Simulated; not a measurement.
## SrTiO3 (Tausonite): band gap by G0W0 on PBE

Aim: the quasiparticle gap of SrTiO3 (Tausonite), starting from PBE.

Program: an electronic-structure code. Level of theory: PBE, then G0W0 on it, plane waves, PAW. Results are calculated unless marked as measured.

**Experimental background.**

- Gap 3.77 eV: direct gap (M0 critical point); spectroscopic ellipsometry, second-derivative fit; 300 K; bulk crystal (commercial single crystal) (“Optical probe of ferroelectric order in bulk and thin film perovskite titanates”, 2013, arxiv:1309.1245).

This is a report of a sequence of runs, with most program output left out.

### Step 1. The starting structure

It takes space group Pm-3m (No. 221, cubic). Conventional cell: a = 3.905 Å, b = 3.905 Å, c = 3.905 Å, α = 90.00°, β = 90.00°, γ = 90.00°. Nearest to Sr lie 12 O at 2.76 Å. Ti has 6 O at 1.95 Å nearest. Nearest to O lie 2 Ti at 1.95 Å and 4 Sr at 2.76 Å. Farther neighbours and most contacts between anions are not listed.

The cell and positions come from the Crystallography Open Database and are kept as given unless a step says otherwise. The default PAW set here is soft_2. Its files were made with PBE.

### Step 2. Bands along the symmetry lines

The cheap functional maps the bands first; the places of the edges decide which points the dearer methods must see.

This step: DFT, PBE, plane waves, PAW.

input.yaml

```yaml
crystal:
  lattice:
    - [3.90528, 0.0, 0.0]
    - [0.0, 3.90528, 0.0]
    - [0.0, 0.0, 3.90528]
  atoms:
    - { symbol: Sr, position: [0.5, 0.5, 0.5] }
    - { symbol: Ti, position: [0.0, 0.0, 0.0] }
    - { symbol: O, position: [0.5, 0.0, 0.0] }
    - { symbol: O, position: [0.0, 0.5, 0.0] }
    - { symbol: O, position: [0.0, 0.0, 0.5] }
kpoints:
  mp_grid: { grid: [6, 6, 6] }
  band_path:
    path:
      - [[0.0, 0.0, 0.0], [0.0, 0.5, 0.0], [0.5, 0.5, 0.0], [0.0, 0.0, 0.0], [0.5, 0.5, 0.5], [0.0, 0.5, 0.0]]
      - [[0.5, 0.5, 0.5], [0.5, 0.5, 0.0]]
    npoints: 10
hamiltonian:
  xc: pbe
scf:
  occupations: { method: fermi_dirac, width: 0.02 }
  n_extra_bands: 5
output:
  eigenvalues: true
  write_density: true
  write_potential: true
  elf: true
  volumetric_format: npy
```

Launch:

```
> dft run input.yaml --threads 3 --pin off --max-ram 92160MiB --backend cuda --events-out ev --progress --plain --runs-dir out --devices 1 --max-vram 13GiB  # rebuilt from the run's record
```

It took 8.3 s on 1 × NVIDIA H100 80GB HBM3 (shared by 6 runs) with 3 threads of AMD EPYC 7R13 (Zen 3), shared host; peak memory 0.95 GiB.

This step gave:

```yaml
filled_bands: 20
gap: 1.886 eV
valence_top_at: R
conduction_bottom_at: Γ
least_direct_gap: 2.231 eV
```

The gap is indirect, with the least direct gap 0.35 eV higher.

The electronic bands at the labelled points (eV, zero at the top of the highest nominally filled band):

```
    point  band 17  band 18  band 19  band 20  band 21  band 22  band 23  band 24
        Γ    -1.17    -0.35    -0.35    -0.35     1.89     1.89     1.89     4.34
  halfway    -1.66    -1.61    -0.59    -0.59     1.97     2.94     2.94     4.35
        X    -2.35    -1.97    -0.72    -0.72     2.05     3.81     3.81     4.36
  halfway    -1.87    -1.46    -1.31    -0.64     3.01     3.81     3.93     5.10
        M    -1.71    -1.56    -1.56    -0.09     3.81     3.81     4.27     5.32
  halfway    -1.70    -1.36    -1.06    -0.74     2.90     3.04     3.31     4.97
        Γ    -1.17    -0.35    -0.35    -0.35     1.89     1.89     1.89     4.34
  halfway    -2.78    -0.92    -0.92    -0.62     3.37     3.43     3.43     6.50
        R    -3.72     0.00     0.00     0.00     4.49     4.49     4.49     6.98
  halfway    -2.71    -0.94    -0.80    -0.52     3.50     4.00     4.03     6.46
        X    -2.35    -1.97    -0.72    -0.72     2.05     3.81     3.81     4.36
jump to R    -3.72     0.00     0.00     0.00     4.49     4.49     4.49     6.98
  halfway    -3.15    -0.67    -0.67    -0.04     4.10     4.10     4.38     6.79
        M    -1.71    -1.56    -1.56    -0.09     3.81     3.81     4.27     5.32
```

ELF in the ac plane at fractional y = 0.000, with atoms of Ti and O within 0.2 Å of it. It is the smooth field of the valence electrons, not physical close to the nuclei.

Values, 14 rows by 14 columns, each cell a mean:
```
0.25 0.50 0.54 0.23 0.54 0.80 0.67 0.54 0.72 0.77 0.39 0.29 0.60 0.43
0.61 0.59 0.35 0.14 0.46 0.79 0.81 0.79 0.81 0.72 0.33 0.16 0.46 0.60
0.35 0.27 0.12 0.09 0.26 0.58 0.72 0.75 0.70 0.49 0.19 0.08 0.16 0.29
0.41 0.38 0.28 0.15 0.11 0.25 0.42 0.48 0.38 0.19 0.10 0.19 0.33 0.39
0.78 0.77 0.66 0.40 0.14 0.08 0.11 0.14 0.10 0.08 0.19 0.49 0.72 0.77
0.63 0.75 0.80 0.63 0.28 0.06 0.03 0.03 0.03 0.10 0.38 0.70 0.81 0.72
0.33 0.63 0.80 0.70 0.37 0.08 0.02 0.02 0.03 0.14 0.48 0.75 0.79 0.54
0.55 0.72 0.80 0.66 0.31 0.06 0.03 0.02 0.03 0.11 0.42 0.72 0.81 0.67
0.79 0.81 0.74 0.49 0.18 0.06 0.06 0.08 0.06 0.08 0.25 0.58 0.79 0.80
0.55 0.52 0.40 0.21 0.10 0.18 0.31 0.37 0.28 0.14 0.11 0.26 0.46 0.54
0.27 0.21 0.12 0.08 0.21 0.49 0.66 0.70 0.63 0.40 0.15 0.09 0.14 0.23
0.58 0.51 0.25 0.12 0.40 0.74 0.80 0.80 0.80 0.66 0.28 0.12 0.35 0.54
0.37 0.56 0.51 0.21 0.52 0.81 0.72 0.63 0.75 0.77 0.38 0.27 0.59 0.50
0.06 0.37 0.58 0.27 0.55 0.79 0.55 0.33 0.63 0.78 0.41 0.35 0.61 0.25
```
Columns run along a (3.9 Å), rows up along c (3.9 Å). Atoms in or near the plane, at fractional coordinates: Ti at (0.00, 0.00), O at (0.50, 0.00), O at (0.00, 0.50).

Electrostatic potential energy in the ac plane at fractional y = 0.000, with atoms of Ti and O within 0.2 Å of it. With pseudopotentials it is smooth inside the atoms' cores, unlike the true potential.

Ten even steps from '_' (-36 eV) to '@' (14 eV), each cell a mean:
```
....--**%%==..__..++%%++::..
::::==##%%##==--++%%%%**--::
==++##%%@@@@@@%%@@@@@@%%**++
##%%%%@@@@@@@@@@@@@@@@@@%%%%
==**@@@@@@@@@@@@@@@@@@@@%%++
__::**@@@@@@@@@@@@@@@@@@++..
____++@@@@@@@@@@@@@@@@%%--__
__..**@@@@@@@@@@@@@@@@@@==..
--==%%@@@@@@@@@@@@@@@@@@##==
##%%@@@@@@@@@@@@@@@@@@@@%%%%
++**##@@@@@@@@@@@@@@@@%%##**
::--++##@@%%**++**@@%%##==--
....--**%%==..__::**%%++::..
....::++##--______==##==::..
```
Columns run along a (3.9 Å; values clipped at the 3rd and 97th percentile), rows up along c (3.9 Å). Atoms in or near the plane, at fractional coordinates: Ti at (0.00, 0.00), O at (0.50, 0.00), O at (0.00, 0.50).

### Step 3. One-shot GW

Now the one-shot GW correction: screening in the RPA, then the self-energy of the levels asked for.

This step: G0W0 on PBE, plane waves, PAW.

input.yaml, the sections that differ from step 2:

```yaml
kpoints:
  mp_grid: { grid: [4, 4, 4] }
scf:
  occupations: { method: fixed }
gw:
  n_empty_bands: 382
  ecut_chi: 200.0
  qp_bands: [v2, c2]
  qp_kpoints: band_edges
  screening: { model: contour_deformation }
# crystal, hamiltonian: as in step 2
# output: removed
```

Run time: 15 s. Hardware: 1 × NVIDIA H100 80GB HBM3 (shared by 6 runs) with 3 threads; peak memory 1.4 GiB.

Numbers from this step:

```
bands summed                                 : 402
RPA ε∞ on this mesh (eigenvalues)            : 6.524, 6.524, 6.524
plane waves in the screening matrix          : 389
q-points in the mesh                         : 64
G0W0 gap on the mesh                         : 3.442 eV
k of the valence top                         : -0.5, -0.5, -0.5
k of the conduction bottom                   : 0, 0, 0
starting gap on the mesh                     : 1.868 eV
Z at the valence top                         : 0.7140
Z at the conduction bottom                   : 0.7355
least direct G0W0 gap on the computed points : 3.801 eV
```

The gap on the mesh goes from 1.87 eV to 3.44 eV, a correction of +1.57 eV. Between the two edge states, bare exchange in place of the xc potential would open the gap by 12.74 eV, and correlation takes back 11.17 eV.

Limits: finite bands, cutoff and mesh; no spin-orbit coupling; coarse k mesh. v1 is the top filled band, c1 the lowest empty one. The levels before and after the correction (eV, zero at the valence-band top of each column):

```csv
,conduction bottom,valence top
Kohn-Sham,1.87,0.00
G0W0,3.44,0.00
```

```
                            level  occupation  energy (eV)
Kohn-Sham                 Γ v2-v1           2       -0.346
Kohn-Sham                 Γ c1-c2           0        1.868
Kohn-Sham  (-0.5 -0.5 -0.5) v2-v1           2        0.000
Kohn-Sham  (-0.5 -0.5 -0.5) c1-c2           0        4.469
     G0W0                 Γ v2-v1           2       -0.359
     G0W0                 Γ c1-c2           0        3.442
     G0W0  (-0.5 -0.5 -0.5) v2-v1           2        0.000
     G0W0  (-0.5 -0.5 -0.5) c1-c2           0        6.097
```

How the two edges are built up, in eV (the quasiparticle level is the starting level plus Σx plus Σc less Vxc):

```
 run               edge  start      Σx     Σc     Vxc     Z     QP
G0W0        valence top  10.00  -26.08   4.53  -21.01  0.71   9.46
G0W0  conduction bottom  11.86  -12.62  -6.64  -20.30  0.74  12.90
```

### Step 4. Spin-orbit coupling

The many-body steps leave out spin-orbit coupling, so its effect is taken from a two-component run, with twice the bands.

This step: DFT, PBE with spin-orbit coupling, plane waves, PAW.

input.yaml, the sections that differ from step 3:

```yaml
kpoints:
  mp_grid: { grid: [6, 6, 6] }
  band_path:
    path: [[0.0, 0.0, 0.0], [0.0, 0.5, 0.0], [0.5, 0.5, 0.0], [0.5, 0.5, 0.5]]
    npoints: 1
scf:
  occupations: { method: fixed }
  n_extra_bands: 10
magnetization:
  noncollinear: true
  spin_orbit: true
output:
  eigenvalues: true
# crystal, hamiltonian: as in step 3
# gw: removed
```

Run time: 10 s. Hardware: 1 × NVIDIA H100 80GB HBM3 (shared by 6 runs) with 3 threads; peak memory 1 GiB.

Numbers from this step:

| Quantity | Value |
| --- | --- |
| gap | 1.870 eV |
| valence top at | R |
| conduction bottom at | Γ |
| least direct gap | 2.201 eV |

The gap stands −0.02 eV against PBE.

With spin-orbit coupling the PBE gap goes from 1.886 eV to 1.870 eV, a change of −0.016 eV, read at the same corners and edge points and on the mesh. Added to the G0W0 gap, 3.442 eV, it gives 3.426 eV.

### Step 5. Summary of results

| Item | Value |
| --- | --- |
| PBE gap | 1.89 eV, indirect |
| G0W0 gap on the mesh | 3.44 eV, from k = (-0.500, -0.500, -0.500) to k = Γ |
| with the spin-orbit change | 3.43 eV |
| GW settings | 4×4×4 mesh, 382 empty bands, screening to 200 eV |
| known limits | not at the basis limit; coarse k mesh |

**Reading.** G0W0 changes the gap by +1.57 eV, from 1.87 eV to 3.44 eV on the mesh: the valence edge shifts by −0.54 eV and the conduction edge by +1.04 eV on the run's own scale. Z is 0.71 and 0.74 at the edges, as usual for well-defined quasiparticles. Bands and cutoff are finite, so the gap is not at the basis limit. The miss can reach some tenths of an eV and take either sign; the mesh is an error of its own. Against experiment, by G0W0@PBE with the spin-orbit change: the direct gap of 3.77 eV lies −0.0001 eV from the measured 3.77 eV (direct, 300 K, 2013). An exciton line or allowed optical edge lies below the quasiparticle gap by the binding energy; a forbidden edge can push the onset above it. The calculation has static nuclei and no excitons; a measured gap holds zero-point and thermal motion, which mostly lowers it. The 4×4×4 mesh is coarse for this cell (its supercell is 16 Å along the shortest edge). The RPA ε∞ on it, from the PBE start, is 6.52; such meshes misread the long-range screening, most where the gap is narrow. This is the ideal cubic cell; many perovskites, halides above all, are cubic only on average, and local tilts or off-centring can widen the gap.

[Paths, hosts, dates, memory and timing lines, banners, echoed tables and standing remarks are left out of the program output.]

[Logs are printed without paths, hosts, clocks, repeated set-up lines and the standing remarks that a program may print on its own settings, such as how far it seeks lower states.]

[Runs of the session that timed out or met a known fault of the program may be left out.]

[Cells called generated may have been cut or substituted from an entry of the Crystallography Open Database or the Materials Project.]

[Hosts, paths, dates, database ids (printed as entryN), source tags and the programs' standing remarks are cut or masked in the printed files.]
